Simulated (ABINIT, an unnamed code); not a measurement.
# Quasiparticle gap of CaF2 (Fluorite) in ABINIT, part 2 of 2

Aim: the G0W0 gap of CaF2 (Fluorite) on PBE, step by step.

ABINIT 10.8.3; PBE and many-body steps on it, plane waves. Known limits of the many-body steps: not at the basis limit.

So far. Step 2 (Ground state): The gap is indirect, with the least direct gap 0.25 eV higher. Step 3 (Bands along the symmetry lines): The gap is 7.332 eV, as in the run before at this level.

## Step 4: Empty states on the mesh, 6×6×6 mesh, 385 bands

Level of this step: DFT, PBE, plane waves, norm-conserving pseudopotentials (ABINIT).

The sums over transitions need many empty states on a uniform mesh; this step solves for them.

The input, run.abi:

```
acell 3*1.0 Angstrom
rprim 
  -0.000000000000 2.731000000000 2.731000000000
  2.731000000000 0.000000000000 2.731000000000
  2.731000000000 2.731000000000 -0.000000000000
ntypat 2
znucl 20 9
natom 3
typat 1 2 2
xred 
  0.000000000000 0.000000000000 0.000000000000
  0.250000000000 0.250000000000 0.250000000000
  0.750000000000 0.750000000000 0.750000000000
pp_dirpath "pseudos"
pseudos "Ca.upf, F.upf"
ecut 36
ngkpt 6 6 6
nshiftk 1
shiftk 0 0 0
kptopt 1
chksymbreak 0
irdden 1
istwfk *1
nband 385
prtvol 0
optdriver 6
gwr_task "HDIAGO"
paral_kgb 0
occopt 1
indata_prefix "in"
outdata_prefix "out"
tmpdata_prefix "tmp"
```

Launch:

```bash
> OMP_NUM_THREADS=1 mpirun -n 4 abinit run.abi > log
```

Numbers of over 12 decimals in the logs are rounded to 6 here.

The log of the run:

```text
[banner, memory and clock lines left out]
.Version 10.8.3 of ABINIT. v10.8.2 released Aug 2026.

 Symmetries : space group Fm -3 m (#225); Bravais cF (face-center cubic)
[... echo of the input left out ...]
== DATASET  1 ==================================================================
-   mpi_nproc: 4, omp_nthreads: 1 (-1 if OMP is not activated)

--- !DatasetInfo
iteration_state: {dtset: 1, }
dimensions: {natom: 3, nkpt: 16, mband: 385, nsppol: 1, nspinor: 1, nspden: 1, mpw: 2874, }
cutoff_energies: {ecut:  36.0, pawecutdg:  -1.0, }
electrons: {nelect:   2.40000000E+01, charge:   0.00000000E+00, occopt:   1.00000000E+00, tsmear:   1.00000000E-02, }

.Using double precision arithmetic; gwpc =  8

- Reading GS density from: in_DEN

--- Pseudopotential description ------------------------------------------------
- Ca Generated using ONCVPSP code by D. R. Hamann
- 20.00000  10.00000  171031                  znucl, zion, pspdat
12 -101130 2 -1 1766                          pspcod,pspxc,lmax,lloc,mmax
     nproj     2     2     2
  pspatm : epsatm=   12.33471919
         --- l  ekb(1:nproj) -->
             0   10.063789    0.972391
             1    3.049878    0.471799
             2   -3.406671   -1.078890
 pspatm: atomic psp has been read  and splines computed

- F Generated using ONCVPSP code by D. R. Hamann
-  9.00000   7.00000  171031                  znucl, zion, pspdat
12 -101130 2 -1 832                           pspcod,pspxc,lmax,lloc,mmax
     nproj     2     2     1
  pspatm : epsatm=    4.87625608
         --- l  ekb(1:nproj) -->
             0    6.519403    1.070094
             1   -3.955629   -1.291931
             2   -2.441503
 pspatm: atomic psp has been read  and splines computed

   5.30093553E+02                                ecore*ucvol(ha*bohr**3)

 Total charge density [el/Bohr^3]
)     Maximum=    1.4530E+00  at reduced coord.    0.7500    0.7750    0.8000
)     Minimum=    9.0567E-04  at reduced coord.    0.5000    0.5000    0.5000
   Integrated=    2.4000E+01

 === KS gaps after direct diagonalization ===
 Indirect band gap semiconductor
 Fundamental gap:     7.332 (eV)
   VBM:     1.210 (eV) at k: [ 5.0000E-01,  5.0000E-01,  0.0000E+00]
   CBM:     8.542 (eV) at k: [ 0.0000E+00,  0.0000E+00,  0.0000E+00]
 Direct gap:         7.585 (eV) at k: [ 0.0000E+00,  0.0000E+00,  0.0000E+00]

== END DATASET(S) ==============================================================

 -outvars: echo values of variables after computation  --------
           etotal      0.0000000000E+00
            nband         385
             nkpt          16
          spgroup         225
 [... the other variables as echoed above ...]

 Calculation completed.
```

This step gave:

```
gap                                                           : 7.332 eV
k of the valence top                                          : 0.5, 0.5, 0
k of the conduction bottom                                    : 0, 0, 0
least direct gap                                              : 7.585 eV
k points computed                                             : 16
lowest point of the top converged band, above the valence top : 240.7299 eV
```

On this mesh the gap is 7.332 eV.

## Step 5: Screening, 6×6×6 mesh, 377 bands, screening to 326.5 eV

The RPA dielectric matrix is built and inverted for each q.

This step: RPA screening on PBE, plane waves, norm-conserving pseudopotentials.

Changes to run.abi since step 4:

```diff
@@ -21,10 +21,11 @@
 chksymbreak 0
-irdden 1
 istwfk *1
-nband 385
-prtvol 0
-optdriver 6
-gwr_task "HDIAGO"
-paral_kgb 0
 occopt 1
+irdwfk 1
+optdriver 3
+nband 377
+ecuteps 12
+inclvkb 2
+awtr 1
+symchi 1
 indata_prefix "in"
```

The log of the run:

```text
.Version 10.8.3 of ABINIT. v10.8.2 released Aug 2026.

 Symmetries : space group Fm -3 m (#225); Bravais cF (face-center cubic)
[... echo of the input left out ...]
== DATASET  1 ==================================================================
-   mpi_nproc: 4, omp_nthreads: 1 (-1 if OMP is not activated)

--- !DatasetInfo
iteration_state: {dtset: 1, }
dimensions: {natom: 3, nkpt: 16, mband: 377, nsppol: 1, nspinor: 1, nspden: 1, mpw: 2874, }
cutoff_energies: {ecut:  36.0, pawecutdg:  -1.0, }
electrons: {nelect:   2.40000000E+01, charge:   0.00000000E+00, occopt:   1.00000000E+00, tsmear:   1.00000000E-02, }

 SCREENING: Calculation of the susceptibility and dielectric matrices

 Based on a program developped by R.W. Godby, V. Olevano, G. Onida, and L. Reining.
 Incorporated in ABINIT by V. Olevano, G.-M. Rignanese, and M. Torrent.
.Using double precision arithmetic ; gwpc =  8

[... cell and pseudopotentials left out ...]
--------------------------------------------------------------------------------

 ==== K-mesh for the wavefunctions ====
 Number of points in the irreducible wedge :    16
[... list of points left out ...]
 Together with 48 symmetry operations and time-reversal symmetry
 yields   216 points in the full Brillouin Zone.

 ==== Q-mesh for the screening function ====
 Number of points in the irreducible wedge :    16
[... list of points left out ...]
 Together with 48 symmetry operations and time-reversal symmetry
 yields   216 points in the full Brillouin Zone.

 setmesh: FFT mesh size selected  =    32x   32x   32
          total number of points  =        32768

 vcoul_init : cutoff-mode = AUXILIARY_FUNCTION
 q-points for optical limit:   1
     1)      0.000010    0.000020    0.000030

- screening: taking advantage of time-reversal symmetry
- Maximum band index for partially occupied states nbvw = 12
- Remaining bands to be divided among processors   nbcw = 365
- Number of bands treated by each node ~91

 Number of electrons calculated from density =   24.0000; Expected =   24.0000
 average of density, n =  0.087301
 r_s =    1.3984
 omega_plasma =   28.5013 [eV]

 calculating chi0 at frequencies [eV] :
  1    0.000000E+00    0.000000E+00
  2    0.000000E+00    2.850135E+01

--------------------------------------------------------------------------------
  q-point number  1        q = ( 0.000000, 0.000000, 0.000000) [r.l.u.]
--------------------------------------------------------------------------------
[... chi0 elements left out ...]
 For q-point:  0.000010 0.000020 0.000030
  dielectric constant =   2.1764
  dielectric constant without local fields =   2.3671

  Average fulfillment of the sum rule on Im[epsilon] for q-point    1 :     87.65  [%]
[... wings left out ...]
  q-point number  2        q = ( 0.166667, 0.000000, 0.000000) [r.l.u.]
--------------------------------------------------------------------------------
[... chi0 elements left out ...]
  Average fulfillment of the sum rule on Im[epsilon] for q-point    2 :     91.65  [%]

 [... 14 further q-points ...]
```

This step gave:

- ε∞ with local fields, on this mesh, along the program's q direction: 2.176
- the same without local fields: 2.367
- plasma frequency: 28.50 eV
- plane waves in the screening matrix: 537

Local fields lower ε∞ by 8 %.

## Step 6: Self-energy, 6×6×6 mesh, 377 bands, screening to 326.5 eV

The self-energy is evaluated for the states that the input lists, and the levels follow from it, in one-shot runs by the linearised quasiparticle equation.

This step: G0W0 on PBE, plane waves, norm-conserving pseudopotentials.

Changes to run.abi since step 5:

```diff
@@ -24,8 +24,17 @@
 irdwfk 1
-optdriver 3
+optdriver 4
 nband 377
+gwcalctyp 0
+ecutsigx 36
+symsigma 1
+nkptgw 2
+kptgw 
+  0.5000000000 0.5000000000 0.0000000000
+  0.0000000000 0.0000000000 0.0000000000
+bdgw 
+  10 14
+  10 15
 ecuteps 12
-inclvkb 2
-awtr 1
-symchi 1
+irdscr 1
+ppmodel 1
 indata_prefix "in"
```

The log of the run:

```text
.Version 10.8.3 of ABINIT. v10.8.2 released Aug 2026.

 Symmetries : space group Fm -3 m (#225); Bravais cF (face-center cubic)
[... echo of the input left out ...]
== DATASET  1 ==================================================================
-   mpi_nproc: 4, omp_nthreads: 1 (-1 if OMP is not activated)

--- !DatasetInfo
iteration_state: {dtset: 1, }
dimensions: {natom: 3, nkpt: 16, mband: 377, nsppol: 1, nspinor: 1, nspden: 1, mpw: 2874, }
cutoff_energies: {ecut:  36.0, pawecutdg:  -1.0, }
electrons: {nelect:   2.40000000E+01, charge:   0.00000000E+00, occopt:   1.00000000E+00, tsmear:   1.00000000E-02, }

 SIGMA: Calculation of the GW corrections

 Based on a program developped by R.W. Godby, V. Olevano, G. Onida, and L. Reining.
 Incorporated in ABINIT by V. Olevano, G.-M. Rignanese, and M. Torrent.
.Using double precision arithmetic ; gwpc =  8

[... cell and pseudopotentials left out ...]
--------------------------------------------------------------------------------

 ==== K-mesh for the wavefunctions ====
 Number of points in the irreducible wedge :    16
[... list of points left out ...]
 Together with 48 symmetry operations and time-reversal symmetry
 yields   216 points in the full Brillouin Zone.

 ==== Q-mesh for screening function ====
 Number of points in the irreducible wedge :    16
[... list of points left out ...]
 Together with 48 symmetry operations and time-reversal symmetry
 yields   216 points in the full Brillouin Zone.

 vcoul_init : cutoff-mode = AUXILIARY_FUNCTION
 q-points for optical limit:   1
     1)      0.000010    0.000020    0.000030
 setmesh: FFT mesh size selected  =    40x   40x   40
          total number of points  =        64000

 Number of electrons calculated from density =   24.0000; Expected =   24.0000
 average of density, n =  0.087301
 r_s =    1.3984
 omega_plasma =   28.5013 [eV]

 === KS Band Gaps ===
  >>>> For spin  1
   Minimum direct gap =   7.5850 [eV], located at k-point      :   0.0000  0.0000  0.0000
   Fundamental gap    =   7.3322 [eV], Top of valence bands at :   0.5000  0.5000  0.0000
                                       Bottom of conduction at :   0.0000  0.0000  0.0000
 SIGMA fundamental parameters:
 PLASMON POLE MODEL  1
 number of plane-waves for SigmaX                 2741
 number of plane-waves for SigmaC and W            537
 number of plane-waves for wavefunctions          2741
 number of bands                                   377
 number of independent spin polarizations            1
 number of spinorial components                      1
 number of k-points in IBZ                          16
 number of q-points in IBZ                          16
 number of symmetry operations                      48
 number of k-points in BZ                          216
 number of q-points in BZ                          216
 number of frequencies for dSigma/dE                 9
 frequency step for dSigma/dE [eV]                0.25
 number of omega for Sigma on real axis              0
 max omega for Sigma on real axis  [eV]           0.00
 zcut for avoiding poles [eV]                     0.10

 EPSILON^-1 parameters (SCR file):
 dimension of the eps^-1 matrix on file            537
 dimension of the eps^-1 matrix used               537
 number of plane-waves for wavefunctions          2741
 number of bands                                   377
 number of q-points in IBZ                          16
 number of frequencies                               2
 number of real frequencies                          1
 number of imag frequencies                          1

 matrix elements of self-energy operator (all in [eV])

 Perturbative Calculation

--- !SelfEnergy_ee
iteration_state: {dtset: 1, }
kpoint     : [   0.500,    0.500,    0.000, ]
spin       : 1
KS_gap     :    8.145
QP_gap     :   12.528
Delta_QP_KS:    4.384
data: !SigmaeeData |
     Band     E0 <VxcDFT>   SigX SigC(E0)      Z dSigC/dE  Sig(E)    E-E0       E
       10   0.851 -22.573 -30.137   4.655   0.810  -0.235 -24.929  -2.357  -1.506
       11   0.851 -22.573 -30.137   4.655   0.810  -0.235 -24.929  -2.357  -1.506
       12   1.210 -23.182 -30.767   4.732   0.809  -0.236 -25.491  -2.309  -1.099
       13   9.354 -13.312  -7.386  -3.555   0.875  -0.143 -11.237   2.075  11.429
       14  10.751 -15.901  -8.408  -4.262   0.870  -0.149 -13.089   2.812  13.563

--- !SelfEnergy_ee
iteration_state: {dtset: 1, }
kpoint     : [   0.000,    0.000,    0.000, ]
spin       : 1
KS_gap     :    7.585
QP_gap     :   10.795
Delta_QP_KS:    3.210
data: !SigmaeeData |
     Band     E0 <VxcDFT>   SigX SigC(E0)      Z dSigC/dE  Sig(E)    E-E0       E
       10   0.957 -22.744 -30.353   4.681   0.810  -0.235 -25.116  -2.372  -1.415
       11   0.957 -22.744 -30.353   4.681   0.810  -0.235 -25.116  -2.372  -1.415
       12   0.957 -22.744 -30.353   4.681   0.810  -0.235 -25.116  -2.372  -1.415
       13   8.542  -9.286  -5.120  -3.222   0.889  -0.125  -8.447   0.838   9.380
       14  10.399 -14.763  -7.265  -4.299   0.873  -0.145 -11.969   2.794  13.193
       15  10.399 -14.763  -7.265  -4.299   0.873  -0.145 -11.969   2.794  13.193

== END DATASET(S) ==============================================================
================================================================================

 -outvars: echo values of variables after computation  --------
           etotal      0.0000000000E+00
            nband         377
             nkpt          16
          spgroup         225
 [... the other variables as echoed above ...]

 Calculation completed.
```

Numbers from this step:

```yaml
g0w0_gap_on_the_points_computed: 10.48 eV
starting_gap_on_the_mesh: 7.332 eV
k_of_the_valence_top: 0.5, 0.5, 0
k_of_the_conduction_bottom: 0, 0, 0
z_at_the_valence_top: 0.809
z_at_the_conduction_bottom: 0.889
least_direct_g0w0_gap_on_the_computed_points: 10.80 eV
```

The gap on the mesh goes from 7.33 eV to 10.48 eV, a correction of +3.15 eV.

Limits: finite bands, cutoff and mesh. v1 is the top filled band, c1 the lowest empty one. The levels before and after the correction (eV, zero at the valence-band top of each column):

```
           conduction bottom  valence top
Kohn-Sham               7.33         0.00
     G0W0              10.48         0.00
```

```
                       level  energy (eV)
Kohn-Sham  (0.5 0.5 0) v3-v2       -0.358
Kohn-Sham     (0.5 0.5 0) v1        0.000
Kohn-Sham     (0.5 0.5 0) c1        8.145
Kohn-Sham     (0.5 0.5 0) c2        9.541
Kohn-Sham            Γ v3-v1       -0.253
Kohn-Sham               Γ c1        7.332
Kohn-Sham            Γ c2-c3        9.190
     G0W0  (0.5 0.5 0) v3-v2       -0.407
     G0W0     (0.5 0.5 0) v1        0.000
     G0W0     (0.5 0.5 0) c1       12.528
     G0W0     (0.5 0.5 0) c2       14.662
     G0W0            Γ v3-v1       -0.316
     G0W0               Γ c1       10.479
     G0W0            Γ c2-c3       14.292
```

## Step 8: Summary of results

```
PBE gap              : 7.33 eV, indirect
G0W0 gap on the mesh : 10.48 eV
GW settings          : 6×6×6 mesh, 377 bands, screening to 326.5 eV, Godby-Needs plasmon pole
known limits         : not at the basis limit
```

In words: G0W0 moves the gap on the mesh from 7.33 eV to 10.48 eV (+3.15 eV), with Z of 0.81 and 0.89 at the edges. Local fields lower the RPA ε∞ on this mesh from 2.37 to 2.18. Only 2 of the mesh's irreducible points were corrected, so a valley elsewhere could overtake. The dearest step here is «screening». Bands and cutoff are finite, so the gap is not at the basis limit. The miss can reach some tenths of an eV and take either sign; the mesh is an error of its own. In the G0W0 run levels were corrected at 2 k points alone, so a gap called «on the mesh» is the least over those, and an edge elsewhere would be missed.

[Paths, hosts, dates, memory and timing lines, banners, echoed tables and standing remarks are left out of the program output.]

[Logs are printed without paths, hosts, clocks, repeated set-up lines and the standing remarks that a program may print on its own settings, such as how far it seeks lower states.]

[Runs of the session that timed out or met a known fault of the program may be left out.]

[Hosts, paths, dates, database ids (printed as entryN), source tags and the programs' standing remarks are cut or masked in the printed files.]

[G0W0 gaps are taken among the corrected bands and points alone; a level outside them can change the order at an edge.]

[Where the unnamed code stands beside ABINIT at settings called matched, ABINIT's density can come from a denser mesh and the files from another edition; pairs whose starting gaps differed by over 0.03 eV were left out, so agreement reads better than it is.]
